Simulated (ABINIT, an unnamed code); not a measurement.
# BeSe (F-43m): bands and cutoff in G0W0 with ABINIT, part 2 of 2

Wanted: a converged G0W0 gap of BeSe (F-43m), or an estimate of the limit.

ABINIT 10.8.3.22 (patched build); PBE and many-body steps on it, plane waves. Known limits of the many-body steps: not at the basis limit; exchange with frozen shells missing; no spin-orbit coupling; coarse k mesh.

So far. Step 3 (Screening, 4×4×4 mesh, 19 bands, screening to 62.6 eV): Local fields lower ε∞ by 11 %. On a Γ-centred mesh this coarse the value itself is usually too large, while a short band sum pulls it down. Step 4 (19 bands, 62.6 eV): The gap on the mesh goes from 2.54 eV to 4.27 eV, a correction of +1.73 eV.

The database entry behind the starting cell differs from later determinations by our own check (about 1.3 % short), so it need not match the best structure at ambient conditions.

**6. 40 bands, 114.3 eV**

This step: G0W0 on PBE, plane waves, norm-conserving pseudopotentials.

File run.abi:

```
acell 3*1.0 Angstrom
rprim 
  -0.000000000000 2.535000000000 2.535000000000
  2.535000000000 0.000000000000 2.535000000000
  2.535000000000 2.535000000000 -0.000000000000
ntypat 2
znucl 4 34
natom 2
typat 1 2
xred 
  0.000000000000 0.000000000000 0.000000000000
  0.250000000000 0.250000000000 0.250000000000
pp_dirpath "pseudos"
pseudos "Be.upf, Se.upf"
ecut 39
ngkpt 4 4 4
nshiftk 1
shiftk 0 0 0
kptopt 1
chksymbreak 0
istwfk *1
occopt 1
irdwfk 1
optdriver 4
nband 40
gwcalctyp 0
ecutsigx 39
symsigma 1
nkptgw 2
kptgw 
  0.0000000000 0.0000000000 0.0000000000
  0.5000000000 0.5000000000 0.0000000000
bdgw 
  8 14
  9 12
ecuteps 4.2
irdscr 1
ppmodel 1
indata_prefix "in"
outdata_prefix "out"
tmpdata_prefix "tmp"
```

Run with:

```console
$ abinit run.abi > log
```

Numbers of over 12 decimals in the logs are rounded to 6 here.

Output:

```text
.Version 10.8.3.22 of ABINIT. v10.8.2 released Aug 2026.

 Symmetries : space group F-4 3 m (#216); Bravais cF (face-center cubic)
[... echo of the input left out ...]
== DATASET  1 ==================================================================
-   mpi_nproc: 1, omp_nthreads: -1 (-1 if OMP is not activated)

--- !DatasetInfo
iteration_state: {dtset: 1, }
dimensions: {natom: 2, nkpt: 8, mband: 40, nsppol: 1, nspinor: 1, nspden: 1, mpw: 2637, }
cutoff_energies: {ecut:  39.0, pawecutdg:  -1.0, }
electrons: {nelect:   2.00000000E+01, charge:   0.00000000E+00, occopt:   1.00000000E+00, tsmear:   1.00000000E-02, }

 SIGMA: Calculation of the GW corrections

 Based on a program developped by R.W. Godby, V. Olevano, G. Onida, and L. Reining.
 Incorporated in ABINIT by V. Olevano, G.-M. Rignanese, and M. Torrent.
.Using double precision arithmetic ; gwpc =  8

[... cell and pseudopotentials left out ...]
--------------------------------------------------------------------------------

 ==== K-mesh for the wavefunctions ====
 Number of points in the irreducible wedge :     8
[... list of points left out ...]
 Together with 24 symmetry operations and time-reversal symmetry
 yields    64 points in the full Brillouin Zone.

 ==== Q-mesh for screening function ====
 Number of points in the irreducible wedge :     8
[... list of points left out ...]
 Together with 24 symmetry operations and time-reversal symmetry
 yields    64 points in the full Brillouin Zone.

 vcoul_init : cutoff-mode = AUXILIARY_FUNCTION
 q-points for optical limit:   1
     1)      0.000010    0.000020    0.000030
 setmesh: FFT mesh size selected  =    40x   40x   40
          total number of points  =        64000

 Number of electrons calculated from density =   20.0000; Expected =   20.0000
[...]
number of omega for Sigma on real axis              0
 max omega for Sigma on real axis  [eV]           0.00
 zcut for avoiding poles [eV]                     0.10

 EPSILON^-1 parameters (SCR file):
 dimension of the eps^-1 matrix on file             89
 dimension of the eps^-1 matrix used                89
 number of plane-waves for wavefunctions          2637
 number of bands                                    40
 number of q-points in IBZ                           8
 number of frequencies                               2
 number of real frequencies                          1
 number of imag frequencies                          1

 matrix elements of self-energy operator (all in [eV])

 Perturbative Calculation

--- !SelfEnergy_ee
iteration_state: {dtset: 1, }
kpoint     : [   0.000,    0.000,    0.000, ]
spin       : 1
KS_gap     :    4.698
QP_gap     :    6.422
Delta_QP_KS:    1.724
data: !SigmaeeData |
     Band     E0 <VxcDFT>   SigX SigC(E0)      Z dSigC/dE  Sig(E)    E-E0       E
        8   4.095 -14.348 -18.023   2.201   0.813  -0.230 -15.546  -1.199   2.896
        9   4.095 -14.348 -18.023   2.201   0.813  -0.230 -15.546  -1.199   2.896
       10   4.095 -14.348 -18.023   2.201   0.813  -0.230 -15.546  -1.199   2.896
[...]
--- !SelfEnergy_ee
iteration_state: {dtset: 1, }
kpoint     : [   0.500,    0.500,    0.000, ]
spin       : 1
KS_gap     :    5.347
QP_gap     :    7.062
Delta_QP_KS:    1.715
data: !SigmaeeData |
     Band     E0 <VxcDFT>   SigX SigC(E0)      Z dSigC/dE  Sig(E)    E-E0       E
[...]
11   6.631  -9.438  -5.262  -3.601   0.829  -0.206  -8.961   0.477   7.108
       12   8.295 -10.266  -5.601  -3.736   0.824  -0.213  -9.500   0.766   9.061

== END DATASET(S) ==============================================================
================================================================================

 -outvars: echo values of variables after computation  --------
           etotal      0.0000000000E+00
            nband          40
             nkpt           8
          spgroup         216
 [... the other variables as echoed above ...]

 Calculation completed.
```

Numbers from this step:

```
G0W0 gap on the points computed              : 4.212 eV
starting gap on the mesh                     : 2.536 eV
k of the valence top                         : 0, 0, 0
k of the conduction bottom                   : 0.5, 0.5, 0
Z at the valence top                         : 0.813
Z at the conduction bottom                   : 0.829
least direct G0W0 gap on the computed points : 6.422 eV
```

Against G0W0 in ABINIT (4×4×4 mesh, 19 bands, screening to 62.6 eV, Godby-Needs plasmon pole), the gap moves by −0.054 eV.

**7. Screening, 4×4×4 mesh, 83 bands, screening to 176.9 eV**

This step: RPA screening on PBE, plane waves, norm-conserving pseudopotentials.

run.abi: that of step 6 with these lines changed.

```diff
@@ -23,17 +23,8 @@
 irdwfk 1
-optdriver 4
-nband 40
-gwcalctyp 0
-ecutsigx 39
-symsigma 1
-nkptgw 2
-kptgw 
-  0.0000000000 0.0000000000 0.0000000000
-  0.5000000000 0.5000000000 0.0000000000
-bdgw 
-  8 14
-  9 12
-ecuteps 4.2
-irdscr 1
-ppmodel 1
+optdriver 3
+nband 83
+ecuteps 6.5
+inclvkb 2
+awtr 1
+symchi 1
 indata_prefix "in"
```

Run with:

```console
$ abinit run.abi > log
```

Output:

```text
.Version 10.8.3.22 of ABINIT. v10.8.2 released Aug 2026.

 Symmetries : space group F-4 3 m (#216); Bravais cF (face-center cubic)
[... echo of the input left out ...]
== DATASET  1 ==================================================================
-   mpi_nproc: 1, omp_nthreads: -1 (-1 if OMP is not activated)

--- !DatasetInfo
iteration_state: {dtset: 1, }
dimensions: {natom: 2, nkpt: 8, mband: 83, nsppol: 1, nspinor: 1, nspden: 1, mpw: 2637, }
cutoff_energies: {ecut:  39.0, pawecutdg:  -1.0, }
[...]
--------------------------------------------------------------------------------
[... chi0 elements left out ...]
 For q-point:  0.000010 0.000020 0.000030
  dielectric constant =   6.9087
  dielectric constant without local fields =   7.8916

  Average fulfillment of the sum rule on Im[epsilon] for q-point    1 :     62.69  [%]
[... wings left out ...]
  q-point number  2        q = ( 0.250000, 0.000000, 0.000000) [r.l.u.]
--------------------------------------------------------------------------------
[... chi0 elements left out ...]
  Average fulfillment of the sum rule on Im[epsilon] for q-point    2 :     75.40  [%]

 [... 6 further q-points ...]
```

Numbers from this step:

```yaml
eps_infinity_with_local_fields_on_this_mesh_along_the_program_s_q_direction: 6.909
the_same_without_local_fields: 7.892
plasma_frequency: 29.09 eV
plane_waves_in_the_screening_matrix: 169
```

**8. 83 bands, 176.9 eV**

This step: G0W0 on PBE, plane waves, norm-conserving pseudopotentials.

run.abi: that of step 7 with these lines changed.

```diff
@@ -23,8 +23,17 @@
 irdwfk 1
-optdriver 3
+optdriver 4
 nband 83
+gwcalctyp 0
+ecutsigx 39
+symsigma 1
+nkptgw 2
+kptgw 
+  0.0000000000 0.0000000000 0.0000000000
+  0.5000000000 0.5000000000 0.0000000000
+bdgw 
+  8 14
+  9 12
 ecuteps 6.5
-inclvkb 2
-awtr 1
-symchi 1
+irdscr 1
+ppmodel 1
 indata_prefix "in"
```

Run with:

```console
$ abinit run.abi > log
```

Output:

```text
.Version 10.8.3.22 of ABINIT. v10.8.2 released Aug 2026.

 Symmetries : space group F-4 3 m (#216); Bravais cF (face-center cubic)
[... echo of the input left out ...]
== DATASET  1 ==================================================================
-   mpi_nproc: 1, omp_nthreads: -1 (-1 if OMP is not activated)

--- !DatasetInfo
iteration_state: {dtset: 1, }
dimensions: {natom: 2, nkpt: 8, mband: 83, nsppol: 1, nspinor: 1, nspden: 1, mpw: 2637, }
cutoff_energies: {ecut:  39.0, pawecutdg:  -1.0, }
[...]
Band     E0 <VxcDFT>   SigX SigC(E0)      Z dSigC/dE  Sig(E)    E-E0       E
[...]
11   6.631  -9.438  -5.262  -3.848   0.828  -0.207  -9.166   0.272   6.903
       12   8.295 -10.266  -5.601  -4.034   0.823  -0.215  -9.746   0.520   8.815

== END DATASET(S) ==============================================================
================================================================================

 -outvars: echo values of variables after computation  --------
           etotal      0.0000000000E+00
            nband          83
             nkpt           8
          spgroup         216
 [... the other variables as echoed above ...]

 Calculation completed.
```

This step gave:

```yaml
g0w0_gap_on_the_points_computed: 4.328 eV
starting_gap_on_the_mesh: 2.536 eV
k_of_the_valence_top: 0, 0, 0
k_of_the_conduction_bottom: 0.5, 0.5, 0
least_direct_g0w0_gap_on_the_computed_points: 6.471 eV
```

Against G0W0 in ABINIT (4×4×4 mesh, 40 bands, screening to 114.3 eV, Godby-Needs plasmon pole), the gap moves by +0.116 eV.

**9. Side by side**

| run | mesh | bands | screening cutoff (eV) | DFT gap (eV) | gap on the mesh (eV) | direct (eV) | ε∞ used |
| --- | --- | --- | --- | --- | --- | --- | --- |
| 19 bands, 62.6 eV | 4×4×4 | 19 | 62.6 | 2.536 | 4.266 | 6.461 | 7.02 |
| 40 bands, 114.3 eV | 4×4×4 | 40 | 114.3 | 2.536 | 4.212 | 6.422 | 6.90 |
| 83 bands, 176.9 eV | 4×4×4 | 83 | 176.9 | 2.536 | 4.328 | 6.471 | 6.91 |

**10. Outcome**

```json
{
  "19 bands, 62.6 eV": "4.266 eV",
  "40 bands, 114.3 eV": "4.212 eV",
  "83 bands, 176.9 eV": "4.328 eV",
  "known limits": "not at the basis limit; exchange with frozen shells missing; no spin-orbit coupling; coarse k mesh"
}
```

What this shows: From the first rung to the last the gap moves by +0.06 eV. The gap turns back along the series, so no limit is drawn from it. In the G0W0 runs levels were corrected at 2 k points alone, so a gap called «on the mesh» is the least over those, and an edge elsewhere would be missed. The 4×4×4 mesh is coarse for this cell, which bears on the long-range parts of exchange and screening. The norm-conserving file of at least one element keeps a d shell over frozen s and p shells of the same row. Exchange with those shells is missing from the self-energy, an error of 0.3 to 0.9 eV in cases checked, whose sign depends on which edge lies on those atoms. The many-body steps are scalar-relativistic: spin-orbit coupling is not in them.

[Paths, hosts, dates, memory and timing lines, banners, echoed tables and standing remarks are left out of the program output.]

[Logs are printed without paths, hosts, clocks, repeated set-up lines and the standing remarks that a program may print on its own settings, such as how far it seeks lower states.]

[Runs of the session that timed out or met a known fault of the program may be left out.]

[Hosts, paths, dates, database ids (printed as entryN), source tags and the programs' standing remarks are cut or masked in the printed files.]

[G0W0 gaps are taken among the corrected bands and points alone; a level outside them can change the order at an edge.]

[Where the unnamed code stands beside ABINIT at settings called matched, ABINIT's density can come from a denser mesh and the files from another edition; pairs whose starting gaps differed by over 0.03 eV were left out, so agreement reads better than it is.]
